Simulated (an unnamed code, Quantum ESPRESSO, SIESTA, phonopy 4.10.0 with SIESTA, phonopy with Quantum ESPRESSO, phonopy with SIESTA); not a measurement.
# SnTe (F-43m): what a setting does to phonons from forces, part 2 of 2

Wanted: convergence of finite-displacement phonons of SnTe (F-43m).

Quantum ESPRESSO 7.5; DFT LDA, plane waves, GBRV ultrasoft pseudopotentials (first level; the others are named where they enter).

So far, highest optical zone-centre mode (no LO-TO term) (cm⁻¹): step 5 (force constants by phonopy, Quantum ESPRESSO LDA (own cell)) 118; step 7 (force constants by phonopy, k mesh 13×13×13) 126.

**10. From forces to phonons, k mesh 3×3×3**

Level of this step: DFT LDA, numerical atomic orbitals (DZ), PseudoDojo norm-conserving pseudopotentials converted to PSML (phonopy 4.10.0 with SIESTA).

Contents of phonons.py:

```python
import numpy as np
import phonopy

ph = phonopy.load('phonopy_disp.yaml', produce_fc=False, is_nac=False)
f = np.load('forces.npy')
ph.forces = f - f.mean(axis=1, keepdims=True)
ph.produce_force_constants()
ph.symmetrize_force_constants()
ph.run_qpoints([[0, 0, 0]])
print('THz', np.round(ph.qpoints.frequencies[0], 3))
ph.set_irreps([0, 0, 0], degeneracy_tolerance=0.05)
ph.show_irreps()
```

Started as:

```console
$ python phonons.py
```

The program printed:

```text
THz [-0.    -0.    -0.     3.233  3.233  3.233]

-------------------------------
  Irreducible representations
-------------------------------
q-point: [0. 0. 0.]
Point group: -43m
Point group at q-point: -43m

Original rotation matrices:

     1         2         3         4         5         6
 --------  --------  --------  --------  --------  --------
  1  0  0  -1 -1 -1   0  1  0   0  0  1   0  0  1   1  0  0
  0  1  0   0  0  1   1  0  0  -1 -1 -1  -1 -1 -1   0  1  0
  0  0  1   1  0  0  -1 -1 -1   0  1  0   1  0  0  -1 -1 -1

     7         8         9        10        11        12
 --------  --------  --------  --------  --------  --------
[...]
13        14        15        16        17        18
 --------  --------  --------  --------  --------  --------
[...]
19        20        21        22        23        24
[...]
Transformation matrix:

-0.500  0.000 -0.500
 0.000  0.500  0.500
 0.500  0.500  0.000

Rotation matrices after transformation matrix:

     E        S4        C2        S4        C2        sgd
[...]
C2        sgd       C3        sgd       C3        S4
[...]
C3        sgd       C3        S4        C3        S4
 --------  --------  --------  --------  --------  --------
[...]
C3        sgd       C3        sgd       C3        S4
 --------  --------  --------  --------  --------  --------
[...]
0  0  1   0  0 -1   0  0 -1   0  0  1   0  0 -1   0  0  1
 -1  0  0   0 -1  0   1  0  0   0  1  0  -1  0  0   0 -1  0

Character table:

  1 (  -0.000): T2
    ( 3,   0.0) ( 1, 180.0) ( 1, 180.0) ( 1, 180.0) ( 1, 180.0) ( 1,   0.0)
    ( 1, 180.0) ( 1,   0.0) ( 0,   0.0) ( 1,   0.0) ( 0,   0.0) ( 1, 180.0)
    ( 0,   0.0) ( 1,   0.0) ( 0,   0.0) ( 1, 180.0) ( 0,   0.0) ( 1, 180.0)
[...]
4 (   3.233): T2
[...]
( 0,   0.0) ( 1,   0.0) ( 0,   0.0) ( 1, 180.0) ( 0,   0.0) ( 1, 180.0)
    ( 0,   0.0) ( 1,   0.0) ( 0,   0.0) ( 1,   0.0) ( 0,   0.0) ( 1, 180.0)
```

The highest optical mode goes from 118 cm⁻¹ in the first run to 108 cm⁻¹ in the same cell.

**11. The two compared: Quantum ESPRESSO LDA GBRV ultrasoft 40 (own cell) and SIESTA LDA DZ, k 3x3x3**

Worked out from the results:

```
root-mean-square difference : 9.76 cm⁻¹
largest difference          : 9.76 cm⁻¹
```

Optical modes, paired by symmetry label. Frequencies side by side, by row:

```csv
q (reciprocal lattice),mode,Quantum ESPRESSO LDA GBRV ultrasoft 40 (own cell) (cm⁻¹),"SIESTA LDA DZ, k 3x3x3 (cm⁻¹)"
0 0 0,4,117.6,107.8
0 0 0,5,117.6,107.8
0 0 0,6,117.6,107.8
```

The largest difference on the solved modes is 9.8 cm⁻¹, 8.3 % of the first level's highest frequency, on a mode that goes from 118 to 108 cm⁻¹.

**12. Forces on displaced atoms, k mesh 5×5×5**

Contents of forces.py:

```python
import os
import numpy as np
from ase.io import read, write
from ase.units import Rydberg
from ase.calculators.siesta import Siesta
from ase.calculators.siesta.parameters import Species
from glob import glob

def calculator(label):
    return Siesta(label='siesta', directory=label, command='mpirun -n 4 siesta < PREFIX.fdf > PREFIX.out', xc='PW92', basis_set='DZ',
                  energy_shift=0.02 * Rydberg, mesh_cutoff=800 * Rydberg, spin='non-polarized', pseudo_path=os.path.abspath('pseudo'), symlink_pseudos=True,
                  species=[Species(symbol=e, basis_set='DZ', pseudopotential=e + '.psml') for e in ['Sn', 'Te']],
                  fdf_arguments={'kgrid.MonkhorstPack': ['5 0 0 0.0', '0 5 0 0.0', '0 0 5 0.0'], 'SCF.DM.Tolerance': 1e-6, 'MaxSCFIterations': 200, 'SCF.MustConverge': True,
                                 'ElectronicTemperature': '0.1 eV', 'SCF.Mixer.Weight': 0.2, 'SCF.Mixer.History': 8, 'Diag.ParallelOverK': True,
                                 'Grid.CellSampling': ['0.5 0.5 0.0', '0.5 0.0 0.5', '0.0 0.5 0.5']})

forces = []
for name in sorted(glob('POSCAR-*')):
    atoms = read(name, format='vasp')
    atoms.calc = calculator(name.replace('POSCAR', 'disp'))
    forces.append(atoms.get_forces())
    print(name, 'energy', round(atoms.get_potential_energy(), 6), 'eV  largest force', round(float(abs(forces[-1]).max()), 5), 'eV/A', flush=True)
np.save('forces.npy', np.array(forces))
```

Contents of POSCAR:

```
Sn Te
 1.0000000000000000
    -3.4769182999999995    0.0000000000000000    3.4769182999999990
     0.0000000000000000    3.4769182999999959    3.4769182999999999
    -3.4769182999999995    3.4769182999999946    0.0000000000000000
 Sn  Te 
   1   1
Direct
 -0.0000000000000000  0.0000000000000000  0.0000000000000000
  0.7500000000000000  0.7500000000000002  0.7500000000000000
```

Contents of displace.py:

```python
import phonopy
from phonopy.interface.calculator import read_crystal_structure, write_supercells_with_displacements

cell, info = read_crystal_structure('POSCAR', interface_mode='vasp')
ph = phonopy.Phonopy(cell, supercell_matrix=[1, 1, 1], primitive_matrix='P')
ph.generate_displacements(distance=0.02)
write_supercells_with_displacements('vasp', ph.supercell, ph.supercells_with_displacements)
ph.save('phonopy_disp.yaml')
print(len(ph.supercells_with_displacements), 'displaced supercells of', len(ph.supercell), 'atoms')
```

Started as:

```console
$ python displace.py
$ python forces.py
```

The program printed:

```text
POSCAR-001 energy -4977.454369 eV  largest force 0.05574 eV/A
POSCAR-002 energy -4977.454376 eV  largest force 0.05519 eV/A
```

The largest force component is 0.056 eV/Å.

**13. Force constants by phonopy, k mesh 5×5×5**

phonons.py is that of step 10.

Started as:

```console
$ python phonons.py
```

The program printed:

```text
THz [-0.     0.     0.     3.934  3.934  3.934]

-------------------------------
  Irreducible representations
-------------------------------
q-point: [0. 0. 0.]
Point group: -43m
Point group at q-point: -43m

Original rotation matrices:

     1         2         3         4         5         6
 --------  --------  --------  --------  --------  --------
  1  0  0  -1 -1 -1   0  1  0   0  0  1   0  0  1   1  0  0
  0  1  0   0  0  1   1  0  0  -1 -1 -1  -1 -1 -1   0  1  0
  0  0  1   1  0  0  -1 -1 -1   0  1  0   1  0  0  -1 -1 -1

     7         8         9        10        11        12
 --------  --------  --------  --------  --------  --------
[...]
13        14        15        16        17        18
 --------  --------  --------  --------  --------  --------
[...]
19        20        21        22        23        24
[...]
Transformation matrix:

-0.500  0.000 -0.500
 0.000  0.500  0.500
 0.500  0.500  0.000

Rotation matrices after transformation matrix:

     E        S4        C2        S4        C2        sgd
[...]
C2        sgd       C3        sgd       C3        S4
[...]
C3        sgd       C3        S4        C3        S4
 --------  --------  --------  --------  --------  --------
[...]
C3        sgd       C3        sgd       C3        S4
 --------  --------  --------  --------  --------  --------
[...]
0  0  1   0  0 -1   0  0 -1   0  0  1   0  0 -1   0  0  1
 -1  0  0   0 -1  0   1  0  0   0  1  0  -1  0  0   0 -1  0

Character table:

  1 (  -0.000): T2
    ( 3,   0.0) ( 1, 180.0) ( 1, 180.0) ( 1, 180.0) ( 1, 180.0) ( 1,   0.0)
    ( 1, 180.0) ( 1,   0.0) ( 0,   0.0) ( 1,   0.0) ( 0,   0.0) ( 1, 180.0)
    ( 0,   0.0) ( 1,   0.0) ( 0,   0.0) ( 1, 180.0) ( 0,   0.0) ( 1, 180.0)
[...]
4 (   3.934): T2
[...]
( 0,   0.0) ( 1,   0.0) ( 0,   0.0) ( 1, 180.0) ( 0,   0.0) ( 1, 180.0)
    ( 0,   0.0) ( 1,   0.0) ( 0,   0.0) ( 1,   0.0) ( 0,   0.0) ( 1, 180.0)
```

The highest optical mode goes from 118 cm⁻¹ in the first run to 131 cm⁻¹ in the same cell.

**14. Side by side: Quantum ESPRESSO LDA GBRV ultrasoft 40 (own cell) and SIESTA LDA DZ, k 5x5x5**

Numbers from this step:

* root-mean-square difference: 13.62 cm⁻¹
* largest difference: 13.62 cm⁻¹

Optical modes, paired by symmetry label. Frequencies side by side, by row:

```csv
q (reciprocal lattice),mode,Quantum ESPRESSO LDA GBRV ultrasoft 40 (own cell) (cm⁻¹),"SIESTA LDA DZ, k 5x5x5 (cm⁻¹)"
0 0 0,4,117.6,131.2
0 0 0,5,117.6,131.2
0 0 0,6,117.6,131.2
```

The largest difference on the solved modes is 13.6 cm⁻¹, 12 % of the first level's highest frequency, on a mode that goes from 118 to 131 cm⁻¹.

**15. Forces on displaced atoms, k mesh 8×8×8**

forces.py: that of step 12 with these lines changed.

```diff
@@ -12,3 +12,3 @@
                   species=[Species(symbol=e, basis_set='DZ', pseudopotential=e + '.psml') for e in ['Sn', 'Te']],
-                  fdf_arguments={'kgrid.MonkhorstPack': ['5 0 0 0.0', '0 5 0 0.0', '0 0 5 0.0'], 'SCF.DM.Tolerance': 1e-6, 'MaxSCFIterations': 200, 'SCF.MustConverge': True,
+                  fdf_arguments={'kgrid.MonkhorstPack': ['8 0 0 0.0', '0 8 0 0.0', '0 0 8 0.0'], 'SCF.DM.Tolerance': 1e-6, 'MaxSCFIterations': 200, 'SCF.MustConverge': True,
                                  'ElectronicTemperature': '0.1 eV', 'SCF.Mixer.Weight': 0.2, 'SCF.Mixer.History': 8, 'Diag.ParallelOverK': True,
```

POSCAR is that of step 12.

displace.py is that of step 12.

Started as:

```console
$ python displace.py
$ python forces.py
```

The program printed:

```text
POSCAR-001 energy -4977.452732 eV  largest force 0.05253 eV/A
POSCAR-002 energy -4977.45274 eV  largest force 0.05199 eV/A
```

The largest force component is 0.053 eV/Å.

**16. From forces to phonons, k mesh 8×8×8**

phonons.py is that of step 13.

Started as:

```console
$ python phonons.py
```

The program printed:

```text
THz [-0.    -0.     0.     3.818  3.818  3.818]

-------------------------------
  Irreducible representations
-------------------------------
q-point: [0. 0. 0.]
Point group: -43m
Point group at q-point: -43m

Original rotation matrices:

     1         2         3         4         5         6
 --------  --------  --------  --------  --------  --------
  1  0  0  -1 -1 -1   0  1  0   0  0  1   0  0  1   1  0  0
  0  1  0   0  0  1   1  0  0  -1 -1 -1  -1 -1 -1   0  1  0
  0  0  1   1  0  0  -1 -1 -1   0  1  0   1  0  0  -1 -1 -1

     7         8         9        10        11        12
 --------  --------  --------  --------  --------  --------
[...]
13        14        15        16        17        18
 --------  --------  --------  --------  --------  --------
[...]
19        20        21        22        23        24
[...]
Transformation matrix:

-0.500  0.000 -0.500
 0.000  0.500  0.500
 0.500  0.500  0.000

Rotation matrices after transformation matrix:

     E        S4        C2        S4        C2        sgd
[...]
C2        sgd       C3        sgd       C3        S4
[...]
C3        sgd       C3        S4        C3        S4
 --------  --------  --------  --------  --------  --------
[...]
C3        sgd       C3        sgd       C3        S4
 --------  --------  --------  --------  --------  --------
[...]
0  0  1   0  0 -1   0  0 -1   0  0  1   0  0 -1   0  0  1
 -1  0  0   0 -1  0   1  0  0   0  1  0  -1  0  0   0 -1  0

Character table:

  1 (  -0.000): T2
    ( 3,   0.0) ( 1, 180.0) ( 1, 180.0) ( 1, 180.0) ( 1, 180.0) ( 1,   0.0)
    ( 1, 180.0) ( 1,   0.0) ( 0,   0.0) ( 1,   0.0) ( 0,   0.0) ( 1, 180.0)
    ( 0,   0.0) ( 1,   0.0) ( 0,   0.0) ( 1, 180.0) ( 0,   0.0) ( 1, 180.0)
[...]
4 (   3.818): T2
[...]
( 0,   0.0) ( 1,   0.0) ( 0,   0.0) ( 1, 180.0) ( 0,   0.0) ( 1, 180.0)
    ( 0,   0.0) ( 1,   0.0) ( 0,   0.0) ( 1,   0.0) ( 0,   0.0) ( 1, 180.0)
```

The highest optical mode goes from 118 cm⁻¹ in the first run to 127 cm⁻¹ in the same cell.

**17. The two compared: Quantum ESPRESSO LDA GBRV ultrasoft 40 (own cell) and SIESTA LDA DZ, k 8x8x8**

Worked out from the results:

```
root-mean-square difference : 9.74 cm⁻¹
largest difference          : 9.74 cm⁻¹
```

Optical modes, paired by symmetry label. Frequencies side by side, by row:

```csv
q (reciprocal lattice),mode,Quantum ESPRESSO LDA GBRV ultrasoft 40 (own cell) (cm⁻¹),"SIESTA LDA DZ, k 8x8x8 (cm⁻¹)"
0 0 0,4,117.6,127.3
0 0 0,5,117.6,127.3
0 0 0,6,117.6,127.3
```

The largest difference on the solved modes is 9.7 cm⁻¹, 8.3 % of the first level's highest frequency, on a mode that goes from 118 to 127 cm⁻¹.

**18. Displaced cells, k mesh 10×10×10**

forces.py: that of step 15 with these lines changed.

```diff
@@ -12,3 +12,3 @@
                   species=[Species(symbol=e, basis_set='DZ', pseudopotential=e + '.psml') for e in ['Sn', 'Te']],
-                  fdf_arguments={'kgrid.MonkhorstPack': ['8 0 0 0.0', '0 8 0 0.0', '0 0 8 0.0'], 'SCF.DM.Tolerance': 1e-6, 'MaxSCFIterations': 200, 'SCF.MustConverge': True,
+                  fdf_arguments={'kgrid.MonkhorstPack': ['10 0 0 0.0', '0 10 0 0.0', '0 0 10 0.0'], 'SCF.DM.Tolerance': 1e-6, 'MaxSCFIterations': 200, 'SCF.MustConverge': True,
                                  'ElectronicTemperature': '0.1 eV', 'SCF.Mixer.Weight': 0.2, 'SCF.Mixer.History': 8, 'Diag.ParallelOverK': True,
```

POSCAR is that of step 15.

displace.py is that of step 15.

Started as:

```console
$ python displace.py
$ python forces.py
```

The program printed:

```text
POSCAR-001 energy -4977.450802 eV  largest force 0.0513 eV/A
POSCAR-002 energy -4977.450809 eV  largest force 0.05075 eV/A
```

The largest force component is 0.051 eV/Å.

**19. Force constants by phonopy, k mesh 10×10×10**

phonons.py is that of step 16.

Started as:

```console
$ python phonons.py
```

The program printed:

```text
THz [-0.     0.     0.     3.772  3.772  3.772]

-------------------------------
  Irreducible representations
-------------------------------
q-point: [0. 0. 0.]
Point group: -43m
Point group at q-point: -43m

Original rotation matrices:

     1         2         3         4         5         6
 --------  --------  --------  --------  --------  --------
  1  0  0  -1 -1 -1   0  1  0   0  0  1   0  0  1   1  0  0
  0  1  0   0  0  1   1  0  0  -1 -1 -1  -1 -1 -1   0  1  0
  0  0  1   1  0  0  -1 -1 -1   0  1  0   1  0  0  -1 -1 -1

     7         8         9        10        11        12
 --------  --------  --------  --------  --------  --------
[...]
13        14        15        16        17        18
 --------  --------  --------  --------  --------  --------
[...]
19        20        21        22        23        24
[...]
Transformation matrix:

-0.500  0.000 -0.500
 0.000  0.500  0.500
 0.500  0.500  0.000

Rotation matrices after transformation matrix:

     E        S4        C2        S4        C2        sgd
[...]
C2        sgd       C3        sgd       C3        S4
[...]
C3        sgd       C3        S4        C3        S4
 --------  --------  --------  --------  --------  --------
[...]
C3        sgd       C3        sgd       C3        S4
 --------  --------  --------  --------  --------  --------
[...]
0  0  1   0  0 -1   0  0 -1   0  0  1   0  0 -1   0  0  1
 -1  0  0   0 -1  0   1  0  0   0  1  0  -1  0  0   0 -1  0

Character table:

  1 (  -0.000): T2
    ( 3,   0.0) ( 1, 180.0) ( 1, 180.0) ( 1, 180.0) ( 1, 180.0) ( 1,   0.0)
    ( 1, 180.0) ( 1,   0.0) ( 0,   0.0) ( 1,   0.0) ( 0,   0.0) ( 1, 180.0)
    ( 0,   0.0) ( 1,   0.0) ( 0,   0.0) ( 1, 180.0) ( 0,   0.0) ( 1, 180.0)
[...]
4 (   3.772): T2
[...]
( 0,   0.0) ( 1,   0.0) ( 0,   0.0) ( 1, 180.0) ( 0,   0.0) ( 1, 180.0)
    ( 0,   0.0) ( 1,   0.0) ( 0,   0.0) ( 1,   0.0) ( 0,   0.0) ( 1, 180.0)
```

The highest optical mode goes from 118 cm⁻¹ in the first run to 126 cm⁻¹ in the same cell.

**20. Side by side: Quantum ESPRESSO LDA GBRV ultrasoft 40 (own cell) and SIESTA LDA DZ, k 10x10x10**

Worked out from the results:

```yaml
root_mean_square_difference: 8.22 cm⁻¹
largest_difference: 8.22 cm⁻¹
```

Optical modes, paired by symmetry label. Frequencies side by side, by row:

```csv
q (reciprocal lattice),mode,Quantum ESPRESSO LDA GBRV ultrasoft 40 (own cell) (cm⁻¹),"SIESTA LDA DZ, k 10x10x10 (cm⁻¹)"
0 0 0,4,117.6,125.8
0 0 0,5,117.6,125.8
0 0 0,6,117.6,125.8
```

The largest difference on the solved modes is 8.2 cm⁻¹, 7.0 % of the first level's highest frequency, on a mode that goes from 118 to 126 cm⁻¹.

**21. All levels side by side**

Results are set side by side.

Optical modes at the zone centre, no LO-TO term. Levels:

```csv
level,volume (Å³/atom),highest (cm⁻¹),median (cm⁻¹),lowest optical (cm⁻¹),imaginary modes
Quantum ESPRESSO LDA GBRV ultrasoft 40 (own cell),42.03,117.6,117.6,117.6,0
"SIESTA LDA DZ, k 13x13x13",42.03,126.3,126.3,126.3,0
"SIESTA LDA DZ, k 3x3x3",42.03,107.8,107.8,107.8,0
"SIESTA LDA DZ, k 5x5x5",42.03,131.2,131.2,131.2,0
"SIESTA LDA DZ, k 8x8x8",42.03,127.3,127.3,127.3,0
"SIESTA LDA DZ, k 10x10x10",42.03,125.8,125.8,125.8,0
```

The highest mode spans 107.8 to 131.2 cm⁻¹ over the rows.

**22. What came out**

```yaml
space_group_after_relaxation: F-43m
highest_and_lowest_optical_mode_quantum_espresso_lda_gbrv_ultrasoft_40_own_cell: 118 and 118 cm⁻¹
highest_and_lowest_optical_mode_siesta_lda_dz_k_13x13x13: 126 and 126 cm⁻¹
highest_and_lowest_optical_mode_siesta_lda_dz_k_3x3x3: 108 and 108 cm⁻¹
highest_and_lowest_optical_mode_siesta_lda_dz_k_5x5x5: 131 and 131 cm⁻¹
highest_and_lowest_optical_mode_siesta_lda_dz_k_8x8x8: 127 and 127 cm⁻¹
highest_and_lowest_optical_mode_siesta_lda_dz_k_10x10x10: 126 and 126 cm⁻¹
highest_optical_zone_centre_mode_no_lo_to_term_first_level: 117.6 cm⁻¹
```

**Reading.** Beside k 13x13x13, k 10x10x10 holds all modes within the tolerance of 1 cm⁻¹, while k 3x3x3 moves one by 18.4 cm⁻¹. Against the plane-wave reference k 13x13x13 misses by 7.4 % of its highest frequency (root mean square), an offset that the series doesn't resolve (program, basis, potentials). With Quantum ESPRESSO LDA the optical modes of SnTe at the zone centre lie at 118 cm⁻¹, so it is stable at Γ. No row of the table has an imaginary mode at the zone centre; other wavevectors were not solved. All members share one cell. These are harmonic frequencies at zero temperature: anharmonic shifts and linewidths and thermal expansion are left out. Spin-orbit coupling is left out, which can matter for the heavy elements here. The functional closes or nearly closes the gap here, so the crystal was run with smearing as for a metal, whatever it is in nature. The unnamed code's run uses PAW files made for PBE under another functional. The structure comes from a database and need not be the phase that is stable at ambient conditions. The electrons are smeared by 0.1 eV in the forces, which acts like an electron temperature; in a metal or semimetal, modes can move by several per cent with it and with the k mesh.

[Host names and launcher messages were left out of these logs when they were recorded.]

[Logs are printed without paths, hosts, clocks, repeated set-up lines and the standing remarks that a program may print on its own settings, such as how far it seeks lower states.]

[Hosts, paths, dates, database ids (printed as entryN), source tags and the programs' standing remarks are cut or masked in the printed files.]
